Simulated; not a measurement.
# The hydrogen interstitial H_i (bond centre, by Br) in LiBr (Fm-3m) at charge +1, part 2 of 2

Wanted: the geometry of H_i (bond centre, by Br) at charge +1 in LiBr (Fm-3m), and the states that it brings. We take a cell of 250 host atoms with 1 H put in.

Plane-wave PAW DFT, PBE; relaxation and single points of a defect supercell at fixed charge in a uniform background.

So far. Step 2 (Relaxing the atoms, PBE): Among the atoms that came to bonding distance: Br136–H251 1.72 Å (from 3.08).

### Step 3. Levels and charges at this geometry

Level of this step: plane-wave PAW DFT, PBE; single point of a charged defect supercell on the structure relaxed with PBE.

This run also reports how far each state near the gap is spread.

File qp1.point/input.yaml:

```yaml
crystal:
  checkpoint: "../qp1.relax_smeared.run"
  host: checkpoint
total_charge: 1
basis:
  ecutwfc: 420
  xc_grid: 2
hamiltonian:
  xc: pbe
kpoints:
  mp_grid: { grid: [1, 1, 1] }
scf:
  occupations: { method: fermi_dirac, width: 0.01 }
  max_iter: 100
output:
  forces: true
  eigenvalues: true
  charged_corrections:
    epsilon: 3.56
    static_epsilon: 12.63
    defect_position: [0.45, 0.55, 0.55]
  eigenstates: { localisation: true }
  populations: true
  band_densities: [{ bands: [v1, v1] }, { bands: [c1, c1] }]
  write_density: true
  write_potential: true
  volumetric_format: npy
  elf: true
checkpoint:
  read: "../qp1.relax_smeared.run"
  write: "../qp1.point.run"
  compress: false
  write_wavefunctions: false
  write_every: 100000
```

The run is started by

```bash
$ dft run input.yaml --threads 4 --pin off --max-ram 15073MiB --backend cpu --events-out ev --progress --plain --runs-dir out
```

Numbers of over 12 decimals in the logs are rounded to 6 here.

The log of the run:

```text
[...]
crystal.checkpoint: the structure is that of <dir>, a `relax` run, at its step 13: its result, under pbe at a charge of 1 e; 251 atoms read, 0 with a starting moment; crystal.structure_sha256 for this input is
[...]
Crystal: 251 atoms, lattice volume = 5224.444 Å³
Basis set: ecut = 420 eV, 101987 PW (Γ), exchange–correlation on 270×270×270 points (8 copies of the dense FFT grid, shifted against one another)
Bands: 876, of which v1, the nominal top of the filled ones, is band 625 counted from 1 (624 counted from 0)
Symmetry: 1 space group operations
[...]
k-points: 1
[...]
SCF iter   1: F=—  HF=-373888.167265 eV  |F-HF|=—  |Δ(HF+E_count)|=         —  Δρ=4.08e-7  dr2=8.17e-9  ethr=2.07e-12  ⟨swp⟩=6.0  Hψ=2074  notcnv=0
[...]
SCF iter   2: F=-373888.167265 eV  HF=-373888.167265 eV  |F-HF|=3.61e-9  |Δ(HF+E_count)|=   5.76e-9  Δρ=2.47e-7  dr2=3.05e-9  ethr=1.00e-12  ⟨swp⟩=7.0  Hψ=3631  notcnv=0
SCF 1 converged in 2 iterations: F = -373888.167265 eV  dr2 = 3.05e-9
[...]
SCF converged after 2 iterations
Free energy (F): -373888.167265 eV
[...]
Internal energy: -373888.167265 eV  (E = F + TS)
E sigma→0 (E₀):  -373888.167265 eV
Fermi energy:    4.341032 eV
[...]
--- Forces (eV/Å), atoms counted from 1 ---
  atom   1  Li     0.00005979    -0.00022987     0.00007106
  atom   2  Br    -0.00010910     0.00015727    -0.00018836
  [... 75 atoms left out ...]
  atom  78  Br    -0.00000730    -0.00015619    -0.00012341
  [... 7 atoms left out ...]
  atom  86  Br    -0.00022537     0.00037830    -0.00005750
  [... 39 atoms left out ...]
  atom 126  Br     0.00730043    -0.00016702     0.00681841
  atom 127  Li     0.00027945     0.00011667     0.00015105
  atom 128  Br     0.00021438     0.00003998    -0.00007132
  [... 6 atoms left out ...]
  atom 135  Li    -0.00004893    -0.00005339     0.00000433
  atom 136  Br    -0.00691017     0.00012236    -0.00714722
  atom 137  Li     0.00018509     0.00015840    -0.00016038
  [... 39 atoms left out ...]
  atom 177  Li     0.00025810     0.00013077     0.00019008
  [... 73 atoms left out ...]
  atom 251  H      0.00046981     0.00025391     0.00065957
  max |Σ_I F_I| component: 1.40e-4 eV/Å
--- Charged-cell corrections in eV (Makov–Payne, q = +1.000 e, ε = 3.560 of the electrons, 12.630 with the ions) ---
[...]
E_corr1          = +0.336639  (monopole, q²α_M/2εL)
  F Makov-Payne    = n/a  (the rows are of the electrons' constant alone; dft place-levels tells what screens the charge)
[...]
--- Band table (eV) ---
[...]
--- Löwdin populations: 251 sites ---
  site symbol       q [e]
     0     Li      2.3765
     1     Br      7.5562
  [... 75 atoms left out ...]
    77     Br      7.5538
  [... 7 atoms left out ...]
    85     Br      7.5607
  [... 39 atoms left out ...]
   125     Br      7.2713
   126     Li      2.3757
   127     Br      7.5607
  [... 6 atoms left out ...]
   134     Li      2.3802
   135     Br      7.2732
   136     Li      2.3737
  [... 39 atoms left out ...]
   176     Li      2.3802
  [... 73 atoms left out ...]
   250      H      0.9047
  spilling = 0.006430 (of n_electrons = 1250.000000)
--- Band densities, each state counted as filled ---
  window                                       electrons  max residual (eV)  cut levels
  bands: [v1, v1]                               2.000000             1.7e-9           1
  bands: [c1, c1]                               2.000000             1.2e-5           0
```

Wall time 3.1 min (4 threads of Arm Neoverse V2, shared host); peak memory 8.8 GiB.

From eigenstates.tsv, first k-point; energies on the run's zero. The participation number counts the atoms that a state is spread over, of 251; bands count from 0.

| spin | band | energy (eV) | occupation | participation | largest share on | share |
| --- | --- | --- | --- | --- | --- | --- |
| both | 619 | 1.930 | 2.00 | 69.3 | Br168 | 0.03 |
| both | 620 | 1.932 | 2.00 | 79.3 | Br102 | 0.02 |
| both | 621 | 1.936 | 2.00 | 72.0 | Br64 | 0.03 |
| both | 622 | 2.008 | 2.00 | 138.4 | Br220 | 0.01 |
| both | 623 | 2.014 | 2.00 | 140.2 | Br10 | 0.01 |
| both | 624 | 2.015 | 2.00 | 137.5 | Br10 | 0.01 |
| both | 625 | 6.658 | 0.00 | 9.8 | H251 | 0.20 |
| both | 626 | 7.007 | 0.00 | 118.9 | H251 | 0.05 |
| both | 627 | 7.718 | 0.00 | 182.3 | Li145 | 0.01 |
| both | 628 | 7.734 | 0.00 | 206.1 | Li31 | 0.01 |
| both | 629 | 7.738 | 0.00 | 208.2 | Li107 | 0.01 |

Under PBE at the zone centre alone, the highest filled state is spread over 138 of 251 atoms, and the lowest empty one, 4.64 eV above it, is spread over 10 of 251 atoms.

Valence electrons by atom (Löwdin), nearest atoms first, with the excess over far atoms of the same element, which can also hold differences between inequivalent host sites (the log counts sites from 0):

| atom | distance from the centre (Å) | electrons | excess |
| --- | --- | --- | --- |
| Br126 | 1.22 | 7.271 | -0.285 |
| H251 | 1.37 | 0.905 | - |
| Li137 | 1.73 | 2.374 | -0.003 |
| Br136 | 2.86 | 7.273 | -0.283 |
| Br86 | 3.07 | 7.561 | 0.004 |
| Br128 | 3.08 | 7.561 | 0.004 |
| Br78 | 3.15 | 7.554 | -0.003 |
| Li135 | 3.19 | 2.380 | 0.004 |

Smooth density of the highest filled band in the ac plane at fractional y = 0.550, through the centre.

Ten even steps from '0' (0.00 × 1e-3 Å⁻³) to '9' (2.21 × 1e-3 Å⁻³), each cell a mean:
```
00000000000000000000000000000000000000000000
33100000012320000000133200000002431000000124
59721000002674100000147730000002697210000138
25775210000245432100012443210000247753100013
00111100000000110000000000000000000111000000
00000000000000000000000000000000000000000001
33200000001210000000012100000001221000000124
47741000001343100000013321000001355210000026
13565310000123210000001122110000023432100002
00001000000000000000000000000000000000000000
11000000000100000000000000000000000000000001
34200000001231000000001100000001221000000013
26864200000244310000001211100000133210000013
01355420000012221000000001100000001221000000
00000000000000000000000000000000000000000000
21100000001210000000011000000000000000000011
45310000002562000000024310000001221000000024
36985210001367532100012443210000134321000013
01244310000012332100000011110000001211000000
00000000000000000000000000000000000000000000
22100000012320000000133100000001220000000012
58510000013784100000158720000002575100000136
36985310001368642100014664310000257642100014
00122210000001221100000011110000001121000000
```
Columns run along a (16.0 Å, from fractional 0.04 to 0.86 of the cell), rows up along c (19.5 Å).

Smooth density of the lowest empty band in the ac plane at fractional y = 0.550, through the centre.

Ten steps, logarithmic in the rise over the least value, from '0' (0.00 × 1e-2 Å⁻³) to '9' (8.24 × 1e-2 Å⁻³), each cell a mean:
```
00000000000000000000000000000000000000000000
00000000000000000000000000000000000000000000
00000000000000000000000000000000000000000000
00000000000000000000000000000000000000000000
00000000000000000000000000000000000000000000
00000000000000000000000000000000000000000000
00000000000000000000000000000000000000000000
00000000000000000000000000000000000000000000
00000000000000000000011100000000000000000000
00000000000000000000012333100000000000000000
00000000100000000000133346542100000000000000
00000001111100000000268985665420000000000000
00000000112210110000026999744432100000000000
00000000011110000001111256652011100000000000
00000000000000000000011000000000000000000000
00000000000000000000000000000000000000000000
00000000000000000000000111000000000000000000
00000000000000000000111100000000000000000000
00000000000000000000011221100000000000000000
00000000000000000000000111110000000000000000
00000000000000000000000000000000000000000000
00000000000000000000000000000000000000000000
00000000000000000000000000000000000000000000
00000000000000000000000000000000000000000000
```
Columns run along a (16.0 Å, from fractional 0.04 to 0.86 of the cell), rows up along c (19.5 Å).

ELF in the ac plane at fractional y = 0.550, through the centre. It is the smooth field of the valence electrons, not physical close to the nuclei.

Ten even steps from '0' (0.01) to '9' (0.88), each cell a mean:
```
22210000012221000000122210000002221000000122
89975200147998641001589986200037899741001479
99999841037999997301489999862016999998410379
47999983001589999720036999985101489999830026
00244441000013454310000234542000002455420000
44310000024442100001344420000013443100000234
99986300148999752002689997410037999863001489
89999861027999997300489999972015899998510279
26899983001478998400025899985000268999830014
00123321000001232100000112321000001233210000
66531000025664200001467542000014554210000256
99997510047999974101699988630027999974101489
89999972015899999610279988974104899999720169
14788873000257888720003689986200257898730002
00012210000001122100000011221000000122210000
77642000036776410001478763100014655420000367
99998620037999985101589999741026999985200489
79999973014899999610158999985103799999730148
03577763000146777620001467774100036787630001
11101110001111011000111100110001111111100011
88863100037887520001578874100026887631001378
99999730037999986201589999851026999997300379
58999983003799999720148999985102699999830037
01456652000024666410001356663000014666520000
```
Columns run along a (16.0 Å, from fractional 0.04 to 0.86 of the cell), rows up along c (19.5 Å).

From the caveats of place-levels on the PBE run of this state at the zone centre alone, each cut to its opening words:

- charge +1: it parts from the run at its places by a charge that spreads by about 3.9 Å along one vector (2.8 Å or more is wide), by the spins about the atoms, where the [...]
- charge +1: its only k-point is the zone centre, where a defect's energies can be off by tenths of an eV or more
- charge +1: its displacements don't fall off away from the defect: farther atoms stand 0.011 Å off the host's places

### Step 4. Results

```yaml
charge: +1
total_moment: none, the run has no spin polarisation
energy_gained_in_the_first_finished_relaxation_of_this_state_as_set_up: 2.91 eV, from the start as set up
largest_displacement_from_the_places_given_at_the_start: 1.37 Å
neighbours_of_h251: Br 1.72, Br 1.72, Li 2.39, Li 2.39, Br 3.38, Br 3.38, Br 3.38, Br 3.38 Å
highest_filled_state_at_the_first_k_point: spread over 138 of 251 atoms
lowest_empty_state_at_the_first_k_point: 4.64 eV above it, spread over 10 of 251 atoms
```

At charge +1 the cell relaxes by 2.91 eV from its start (a figure that depends in part on that start) in its first finished relaxation; after the last one (PBE) atoms stand up to 1.37 Å from the places given at the start; at the first k-point the highest filled state is spread over 138 of 251 atoms and the lowest empty one lies 4.64 eV above it. place-levels (PBE) holds charge +1 at 0 μB. The energy fell by 2.907 eV from the randomly displaced start; against the sites as typed, H251 ends farthest off, by 1.37 Å, once the mean shift is taken out. H251 ends 1.37 Å from where it was put, so the defect's name tells the start alone. Against a neutral run at the same places, place-levels reads the difference in charge as wide (3.90 Å where it is widest against the cell, wide from 2.75 Å); the carrier so read can be that of either run. Keep in mind: PBE makes the gap too small and tends to spread out bound carriers.

[Logs are printed without paths, hosts, clocks, repeated set-up lines and the standing remarks that a program may print on its own settings, such as how far it seeks lower states.]

[Hosts, paths, dates, database ids (printed as entryN), source tags and the programs' standing remarks are cut or masked in the printed files.]

[A defect's name tells the site on which it was built; relaxed atoms can leave that site.]

[For some hosts the program warned that the k-mesh of the response run may be too coarse for force constants and the static dielectric constant; such warnings are not shown here.]
